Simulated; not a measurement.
# Charge state 0 of Mg_i (void) in ZnO (P6_3mc), part 2 of 2

Wanted: the geometry of Mg_i (void) at charge 0 in ZnO (P6_3mc), and the states that it brings. We take a cell of 72 host atoms with 1 Mg put in.

Plane-wave PAW DFT, r2SCAN; relaxation and single points of a defect supercell.

So far: Starting point; Relaxation, r2SCAN.

### 3. Levels and charges at this geometry

Level of this step: plane-wave PAW DFT, r2SCAN; single point of a neutral defect supercell on the structure relaxed with r2SCAN; PAW set soft_1.

Defect states can disperse in a cell of this size, so the energy is taken again at a 2×2×2 shifted mesh, on the relaxed structure. This run also reports how far each state near the gap is spread.

The sampling is now a 2×2×2 shifted mesh.

q0.point/input.yaml

```yaml
crystal:
  checkpoint: "../q0.relax.run"
  host: checkpoint
basis:
  ecutwfc: 500
  xc_grid: 2
hamiltonian:
  xc: r2scan
  pseudopotentials: { kind: paw, paw: { folder: soft_1 } }
kpoints:
  mp_grid: { grid: [2, 2, 2], shift: [0.5, 0.5, 0.5] }
scf:
  occupations: { method: fermi_dirac, width: 0.01 }
  max_iter: 80
output:
  forces: true
  eigenvalues: true
  charged_corrections:
    epsilon: [5.3, 5.3, 5.34]
    static_epsilon: [10.07, 10.07, 10.93]
    defect_position: [0.666667, 0.666667, 0.095078]
  eigenstates: { localisation: true }
  populations: true
  band_densities: [{ bands: [v1, v1] }, { bands: [c1, c1] }]
  write_density: true
  write_potential: true
  volumetric_format: npy
  elf: true
checkpoint:
  read: "../q0.relax.run"
  write: "../q0.point.run"
  compress: false
  write_wavefunctions: false
  write_every: 100000
```

Started as:

```
dft run input.yaml --threads 4 --pin off --max-ram 15073MiB --backend cpu --events-out ev --progress --plain --runs-dir out
```

Numbers of over 12 decimals in the logs are rounded to 6 here.

What it wrote:

```text
[...]
crystal.checkpoint: the structure is that of <dir>, a `relax` run, at its step 7: its result, under r2scan at a charge of 0 e; 73 atoms read, 0 with a starting moment; crystal.structure_sha256 for this input is
[...]
Crystal: 73 atoms, lattice volume = 850.248 Å³
Basis set: ecut = 500 eV, 21561 PW (Γ), exchange–correlation on 144×144×160 points (8 copies of the dense FFT grid, shifted against one another)
Bands: 402, of which v1, the nominal top of the filled ones, is band 329 counted from 1 (328 counted from 0)
Symmetry: 1 space group operations
[...]
k-points: 4 of 8 (time reversal used)
[...]
SCF iter   7: F=-142142.811709 eV  HF=-142142.811709 eV  |F-HF|=2.59e-8  |Δ(HF+E_count)|=   3.19e-8  Δρ=2.64e-6  dr2=4.81e-8  dr2_τ=5.33e-9  ethr=1.52e-11  ⟨swp⟩=9.5  Hψ=10168  notcnv=0
SCF 1 converged in 7 iterations: F = -142142.811709 eV  dr2 = 4.81e-8
[...]
SCF converged after 7 iterations
Free energy (F): -142142.811709 eV
[...]
Internal energy: -142142.811709 eV  (E = F + TS)
E sigma→0 (E₀):  -142142.811709 eV
Fermi energy:    9.999296 eV
[...]
--- Forces (eV/Å), atoms counted from 1 ---
  atom   1  Zn    -0.00713806     0.00278092     0.01027644
  atom   2  Zn     0.00931330    -0.01625157     0.00184345
  [... 31 atoms left out ...]
  atom  34  Zn     0.02222341     0.00732214    -0.01129754
  [... 1 atom left out ...]
  atom  36  O      0.02157644    -0.00734804    -0.01283889
  [... 2 atoms left out ...]
  atom  39  O     -0.01354029     0.00156074     0.00991001
  [... 7 atoms left out ...]
  atom  47  O      0.00963190     0.00439379     0.02663181
  [... 10 atoms left out ...]
  atom  58  Zn     0.00588735    -0.01602874    -0.01822112
  [... 1 atom left out ...]
  atom  60  O     -0.00297478    -0.00416915    -0.01689434
  [... 5 atoms left out ...]
  atom  66  Zn    -0.00742135    -0.00776842    -0.00006486
  [... 1 atom left out ...]
  atom  68  O      0.01346289     0.00849998    -0.01175304
  [... 2 atoms left out ...]
  atom  71  O     -0.01035425     0.01621218     0.00778752
  [... 1 atom left out ...]
  atom  73  Mg    -0.00485908    -0.00289859    -0.01588745
  max |Σ_I F_I| component: 1.15e-2 eV/Å
--- Band table (eV) ---
[...]
[... further k-points left out ...]
--- Löwdin populations: 73 sites ---
  site symbol       q [e]
     0     Zn     10.5446
     1     Zn     10.5462
  [... 31 atoms left out ...]
    33     Zn     10.5881
  [... 1 atom left out ...]
    35      O      7.3378
  [... 2 atoms left out ...]
    38      O      7.3270
  [... 7 atoms left out ...]
    46      O      7.3268
  [... 10 atoms left out ...]
    57     Zn     10.5880
  [... 1 atom left out ...]
    59      O      7.3377
  [... 5 atoms left out ...]
    65     Zn     10.5884
  [... 1 atom left out ...]
    67      O      7.3379
  [... 2 atoms left out ...]
    70      O      7.3269
  [... 1 atom left out ...]
    72     Mg      8.4615
  spilling = 0.009245 (of n_electrons = 658.000000)
--- Band densities, each state counted as filled ---
  window                                       electrons  max residual (eV)  cut levels
  bands: [v1, v1]                               2.000000             2.0e-9           0
  bands: [c1, c1]                               2.000000             1.4e-4           0
```

It took 2.6 min on 4 threads of Arm Neoverse V2, shared host; peak memory 7.5 GiB.

Under r2SCAN at a 2×2×2 shifted mesh the largest force component on this structure is 0.04 eV/Å.

States next to the filling edge at the first k-point, on the run's own zero (eigenstates.tsv). The participation number counts the atoms that a state is spread over, of 73; bands count from 0.

```tsv
spin	band	energy (eV)	occupation	participation	largest share on	share
both	323	6.706	2.00	49.8	O16	0.05
both	324	6.723	2.00	49.9	O27	0.05
both	325	6.740	2.00	47.9	O48	0.05
both	326	6.856	2.00	50.9	O3	0.04
both	327	6.955	2.00	45.1	O8	0.05
both	328	9.621	2.00	71.0	Zn58	0.02
both	329	10.472	0.00	57.3	Zn66	0.03
both	330	10.508	0.00	58.6	Zn57	0.03
both	331	10.781	0.00	70.2	O43	0.02
both	332	11.387	0.00	57.1	O40	0.03
both	333	11.430	0.00	59.4	O59	0.03
```

Under r2SCAN at the first k-point of a 2×2×2 shifted mesh, the highest filled state is spread over 71 of 73 atoms, and the lowest empty one, 0.85 eV above it, is spread over 57 of 73 atoms.

Valence electrons by atom (Löwdin), nearest atoms first, with the excess over far atoms of the same element, which can also hold differences between inequivalent host sites (the log counts sites from 0):

```tsv
atom	distance from the centre (Å)	electrons	excess
Mg73	0.07	8.462	-
O60	1.98	7.338	0.018
O68	1.98	7.338	0.018
O36	1.99	7.338	0.018
O39	2.29	7.327	0.007
O71	2.30	7.327	0.007
O47	2.30	7.327	0.007
Zn58	2.45	10.588	0.045
```

Smooth density of the highest filled band in the ac plane at fractional y = 0.667, through the centre, with atoms of Mg within 0.45 Å of it.

Ten steps, logarithmic in the rise over the least value, from '0' (0.52 × 1e-3 Å⁻³) to '9' (3.98 × 1e-3 Å⁻³), each cell a mean:
```
987413689998555677776555799
886333578987555467765444789
887544678888765677776556889
988777788999887888888888899
998888889999888888998888899
888766788888766788888766788
776533577776422467776422567
765343356765332367765332356
765433467776545677776555667
877666678888777888888777888
888777788888888888888888888
887656788888766788888766888
776402577776433577776323577
765222467765221367765012467
776544677776545677876545677
888777888888888889998888888
999888899999989999999998999
998767889998877899999877899
887544678887545689988654688
876443478876345567876553478
887544678886434555656533578
998777889998766756756766789
999888999999878875567878899
998767899998777787777767899
```
Columns run along a (9.7 Å), rows up along c (10.4 Å). Atoms in or near the plane, at fractional coordinates: Mg at (0.67, 0.09).

Smooth density of the lowest empty band in the ac plane at fractional y = 0.667, through the centre, with atoms of Mg within 0.45 Å of it.

Values in units of 1e-3 Å⁻³, 13 rows by 16 columns, each cell a mean:
```
1.8 0.9 0.3 0.5 1.4 3.0 3.3 1.5 0.9 1.1 2.0 1.8 1.0 1.2 1.8 2.3
1.5 0.8 0.4 0.6 1.3 2.6 3.2 2.3 1.5 1.8 2.3 2.1 1.5 1.5 2.0 2.1
1.6 1.1 0.8 1.1 2.0 2.8 3.3 2.9 2.7 3.4 3.6 3.1 2.4 1.9 2.2 2.1
1.2 0.9 0.7 0.7 1.4 2.1 1.9 1.1 0.9 1.9 2.7 2.1 0.9 0.5 1.0 1.5
1.0 0.7 0.5 0.4 1.0 1.7 1.7 1.2 1.1 1.8 2.3 1.9 1.0 0.6 0.9 1.2
1.3 0.9 0.6 0.8 1.5 2.3 2.8 2.6 2.5 3.1 3.3 3.0 2.3 1.7 1.7 1.6
1.4 1.0 0.4 0.6 1.4 2.1 2.3 1.4 1.0 1.9 2.7 2.5 1.5 1.0 1.4 1.6
1.1 0.8 0.4 0.6 1.1 1.8 1.7 1.0 0.7 1.3 2.1 1.9 1.0 0.8 1.0 1.2
1.3 1.1 0.9 1.1 2.0 2.9 3.3 3.0 3.0 3.6 3.7 3.2 2.3 1.7 1.5 1.5
1.4 1.2 0.8 1.1 2.3 3.4 3.5 2.4 2.6 3.8 4.2 3.3 1.9 1.1 1.2 1.5
1.1 1.0 0.8 0.6 1.5 2.3 1.9 0.9 1.1 1.8 2.3 1.6 0.7 0.5 0.7 1.1
1.2 0.9 0.7 0.9 1.8 2.7 2.6 1.7 1.5 1.3 1.2 0.9 0.6 0.6 1.0 1.3
1.8 1.1 0.7 1.0 2.3 3.8 4.0 2.6 2.1 2.1 1.5 1.6 1.7 1.5 1.9 2.3
```
Columns run along a (9.7 Å), rows up along c (10.4 Å). Atoms in or near the plane, at fractional coordinates: Mg at (0.67, 0.09).

ELF in the ac plane at fractional y = 0.667, through the centre, with atoms of Mg within 0.45 Å of it. It is the smooth field of the valence electrons, not physical close to the nuclei.

Ten even steps from '_' (0.02) to '@' (0.60), each cell a mean:
```
__..::--==----..____..::--**%%##--____..++%%##++--..__
____::++****==..______::==##%%##::____..==%%%%**--..__
____..==++++--..______..--++++--..______::==++==::____
______........__________........__________........____
____..........________..........________............__
____....::::....______..::::::....______..::::::::..__
__..::--==--::..______::======--..____..::======--..__
____--**####==..______--++##**==..______--++##**==..__
____::++##**==..______..--++==::________..==++==::____
______..::::..__________........__________........____
____..........________..........________..........____
____............______..::::::....______..::::::....__
____::------::..______::--====--..______::--====--..__
____::==**++==..______::++####==..______::++##**==..__
____..--++++--..______..--++++--________..--++==::..__
______........__________........__________........____
____..........________..........________............__
____..::::::....______....::::::..____....::::......__
__..::--====::..______::--++++++::____..==++++==::..__
____--++##**==..______--**@@@@##::____..++@@@@%%==..__
____::==**++--..______::++##%%==..--==::::**%%**--____
______........__________..::::__----::==..::::::..____
____............________..........====--__........____
__........::....____....::--++==......__::++==--::..__
```
Columns run along a (9.7 Å), rows up along c (10.4 Å). Atoms in or near the plane, at fractional coordinates: Mg at (0.67, 0.09).

From the caveats of place-levels on the r2SCAN run of this state at a 2×2×2 shifted mesh, each cut to its opening words:

- charge 0: a band-filling correction moves a carrier to the host's band edge, which changes its energy by -1.165 eV
- charge 0: its alignment with the host at atomic sites is doubtful: the mean over the far sites moves by -0.1031 eV from their farther parts to their nearer, more than [...]
- charge 0: its displacements don't fall off away from the defect: farther atoms stand 0.061 Å off the host's places

### 4. Summary of results

```yaml
charge: 0
total_moment: none, the run has no spin polarisation
energy_gained_in_the_first_finished_relaxation_of_this_state_as_set_up: 4.25 eV, from the start as set up
largest_displacement_from_the_places_given_at_the_start: 0.34 Å
neighbours_of_mg73: O 2.02, O 2.02, O 2.02, O 2.25, O 2.25, O 2.25 Å
highest_filled_state_at_the_first_k_point: spread over 71 of 73 atoms
lowest_empty_state_at_the_first_k_point: 0.85 eV above it, spread over 57 of 73 atoms
```

**Reading.** At charge 0 the cell relaxes by 4.25 eV from its start (a figure that depends in part on that start) in its first finished relaxation; after the last one (r2SCAN) atoms stand up to 0.34 Å from the places given at the start; at the first k-point the highest filled state is spread over 71 of 73 atoms and the lowest empty one lies 0.85 eV above it. place-levels (r2SCAN) holds charge 0 at 0 μB (lowest) and 2 μB (1.06 eV over the lowest), and puts (+1/0) at 1.26 eV (with band filling) above the valence top, with a gap of 1.23 eV. The energy fell by 4.246 eV from the randomly displaced start; against the sites as typed, Zn66 ends farthest off, by 0.34 Å, once the mean shift is taken out. Under r2SCAN at a 2×2×2 shifted mesh, the place-levels run that reads this state adds a band-filling term of -1.16 eV, which it does where it finds carriers beyond a band edge of the host. Limits: r2SCAN makes the gap too small and tends to spread out bound carriers.

[Logs are printed without paths, hosts, clocks, repeated set-up lines and the standing remarks that a program may print on its own settings, such as how far it seeks lower states.]

[Hosts, paths, dates, database ids (printed as entryN), source tags and the programs' standing remarks are cut or masked in the printed files.]

[A defect's name tells the site on which it was built; relaxed atoms can leave that site.]

[For some hosts the program warned that the k-mesh of the response run may be too coarse for force constants and the static dielectric constant; such warnings are not shown here.]
